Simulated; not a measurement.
# A failed many-body run on SrSnO3 (Pm-3m)

Aim: the G0W0 gap of SrSnO3 (Pm-3m). The first input has a fault.

Program: an electronic-structure code. Level of theory: G0W0 on LDA, plane waves, PAW. Results are calculated unless marked as measured.

The database entry behind the starting cell is an old determination (1946), so it need not match the best structure at ambient conditions.

## (1) Starting point

Symmetry: Pm-3m, No. 221, cubic system. The conventional cell has a = 4.025 Å, b = 4.025 Å, c = 4.025 Å, α = 90.00°, β = 90.00°, γ = 90.00°. Sr has 12 O at 2.85 Å nearest. Nearest to Sn lie 6 O at 2.01 Å. O has 2 Sn at 2.01 Å and 4 Sr at 2.85 Å nearest. Farther neighbours and most contacts between anions are not listed.

The cell and positions come from the Crystallography Open Database and are kept as given unless a step says otherwise. The default PAW set here is soft_2. Its files were made with PBE.

## (2) First try

The input, input.yaml:

```yaml
crystal:
  lattice:
    - [4.0254, 0.0, 0.0]
    - [0.0, 4.0254, 0.0]
    - [0.0, 0.0, 4.0254]
  atoms:
    - { symbol: Sr, position: [0.5, 0.5, 0.5] }
    - { symbol: Sn, position: [0.0, 0.0, 0.0] }
    - { symbol: O, position: [0.5, 0.0, 0.0] }
    - { symbol: O, position: [0.0, 0.5, 0.0] }
    - { symbol: O, position: [0.0, 0.0, 0.5] }
kpoints:
  mp_grid: { grid: [4, 4, 4] }
hamiltonian:
  xc: lda
scf:
  occupations: { method: fixed }
gw:
  n_empty_bands: 68
  ecut_chi: 60
  qp_bands: [v2, c2]
  qp_kpoints: band_edges
  screening: { model: contour_deformation }
  nbands: 1
```

Launch:

```console
$ dft run input.yaml --threads 3 --pin off --max-ram 92160MiB --backend cuda --events-out ev --progress --plain --runs-dir out --devices 1 --max-vram 13GiB  # rebuilt from the run's record
```

Numbers of over 12 decimals in the logs are rounded to 6 here.

Output:

```text
Error: YAML parse error: error: line 24 column 3: unknown field `nbands`, expected one of n_empty_bands, n_guard_bands, ecut_chi, ecutfock_ratio, q_mesh, qp_bands, qp_kpoints, plasmon_pole_fit_frequency, screening, pair_densities, static_remainder, bse
  --> <input>:24:3
   |
22 |   qp_kpoints: band_edges
23 |   screening: { model: contour_deformation }
24 |   nbands: 1
   |   ^ unknown field `nbands`, expected one of n_empty_bands, n_guard_bands, ecut_chi, ecutfock_ratio, q_mesh, qp_bands, qp_kpoints, plasmon_pole_fit_frequency, screening, pair_densities, static_remainder, bse
```

It took 0.04 s on 3 threads of AMD EPYC 7R13 (Zen 3), shared host; peak memory 0.028 GiB.

Q: What is the fault?

The input was rejected at the start.

The program's message: “Error: YAML parse error: error: line 24 column 3: unknown field `nbands`, expected one of n_empty_bands, n_guard_bands, ecut_chi, ecutfock_ratio, q_mesh, qp_bands, qp_kpoints, plasmon_pole_fit_frequen …”

The fault: a keyword of another program. The key belongs to another code's input; here the screening cutoff is gw.ecut_chi and the count of bands gw.n_empty_bands.

## (3) A better input

Now the one-shot GW correction: screening in the RPA, then the self-energy of the levels asked for.

input.yaml, as its differences from that of step 2:

```diff
@@ -18,4 +18,4 @@
 gw:
-  n_empty_bands: 68
-  ecut_chi: 60
+  n_empty_bands: 84
+  ecut_chi: 69
   qp_bands: [v2, c2]
@@ -23,2 +23 @@
   screening: { model: contour_deformation }
-  nbands: 1
```

Output:

```text
GPUs: using 1 of 1 available (devices: 1).
[...]
device memory: the entry about to start is reckoned to put 0.6 GiB on a device that reports 52.4 GiB free (of which the cap on the GPU budget leaves the run 13.0 GiB)
GPU FFT provider: cuFFT
GPU libraries: cuBLAS 13.8.2, cuFFT 12.4.0, cuSOLVER 12.3.4
Crystal: 5 atoms, lattice volume = 65.227 Å³
Basis set: ecut = 420 eV, 1309 PW (Γ)
Bands: 26, of which v1, the nominal top of the filled ones, is band 21 counted from 1 (20 counted from 0)
Symmetry: 48 space group operations
[...]
k-points: 10 of 64
[...]
GPU buffer pool allocated for 19683 grid points (all kernels)
GPU transforms: local potential and band sums: pruned to the plane-wave sphere, on 27×27×27
[...]
SCF iter   1: F=—  HF=-10993.607200 eV  |F-HF|=—  |Δ(HF+E_count)|=         —  Δρ=1.74e-2  dr2=1.70e-1  ethr=1.77e-3  ⟨swp⟩=5.2  Hψ=1230  notcnv=0  defer=21
[...]
0    20      8.6760   -25.8473     4.8982   -20.6029  0.7627     8.3279     8.3297  root
     0    21      8.6760   -25.8473     4.8982   -20.6029  0.7627     8.3279     8.3297  root
     0    22     11.1609   -14.6987    -3.5071   -19.7025  0.8325    12.6831    12.6576  root
     0    23     14.6624    -6.2013    -4.2129   -11.7928  0.8402    16.0668    16.0410  root
     5    20      8.9174   -27.7584     4.2548   -23.3890  0.7787     8.8027     8.8029  root
     5    21      9.4628   -26.1751     5.0043   -20.7931  0.7638     9.0830     9.0850  root
     5    22     16.6481   -10.6217    -4.5487   -17.0173  0.8066    18.5649    18.4951  root
     5    23     17.2688    -8.4947    -4.5792   -14.8786  0.8149    19.1389    19.0735  root
[...]
9    20      9.5386   -26.3621     5.0211   -20.9779  0.7640     9.1737     9.1756  root
     9    21      9.5386   -26.3621     5.0211   -20.9779  0.7640     9.1737     9.1756  root
     9    22     15.0931    -8.5201    -4.2207   -14.2287  0.8345    16.6121    16.5810  root
     9    23     15.0931    -8.5201    -4.2207   -14.2287  0.8345    16.6121    16.5810  root
[key lines of the parts left out:]
SCF converged after 6 iterations
Free energy (F): -10993.558023 eV
Fermi energy:    9.538639 eV
```

It took 7.9 s on 1 × NVIDIA H100 80GB HBM3 (shared by 6 runs) with 3 threads; peak memory 1 GiB.

This step gave:

```
bands summed                                 : 105
RPA ε∞ on this mesh (eigenvalues)            : 4.321, 4.321, 4.321
plane waves in the screening matrix          : 81
q-points in the mesh                         : 64
G0W0 gap on the mesh                         : 3.482 eV
k of the valence top                         : -0.5, -0.5, -0.5
k of the conduction bottom                   : 0, 0, 0
starting gap on the mesh                     : 1.622 eV
Z at the valence top                         : 0.7640
Z at the conduction bottom                   : 0.8325
least direct G0W0 gap on the computed points : 4.328 eV
```

The gap on the mesh goes from 1.62 eV to 3.48 eV, a correction of +1.86 eV. Between the two edge states, bare exchange in place of the xc potential would open the gap by 10.39 eV, and correlation takes back 8.53 eV.

## (4) Outcome

```
first try  : refused after 0.04 s
better run : G0W0 gap on the mesh 3.48 eV (4×4×4 mesh, 84 empty bands, screening to 69 eV)
```

In words: The second run differs in: empty bands, screening cutoff (eV) and nbands. Bands and cutoff are finite, so the gap is not at the basis limit. The miss can reach some tenths of an eV and take either sign; the mesh is an error of its own. The 4×4×4 mesh is coarse for this cell (its supercell is 16 Å along the shortest edge). The RPA ε∞ on it, from the LDA start, is 4.32; such meshes misread the long-range screening, most where the gap is narrow. This is the ideal cubic cell; many perovskites, halides above all, are cubic only on average, and local tilts or off-centring can widen the gap. The many-body steps are scalar-relativistic: spin-orbit coupling is not in them.

[Paths, hosts, dates, memory and timing lines, banners, echoed tables and standing remarks are left out of the program output.]

[Logs are printed without paths, hosts, clocks, repeated set-up lines and the standing remarks that a program may print on its own settings, such as how far it seeks lower states.]

[Runs of the session that timed out or met a known fault of the program may be left out.]

[Cells called generated may have been cut or substituted from an entry of the Crystallography Open Database or the Materials Project.]

[Hosts, paths, dates, database ids (printed as entryN), source tags and the programs' standing remarks are cut or masked in the printed files.]
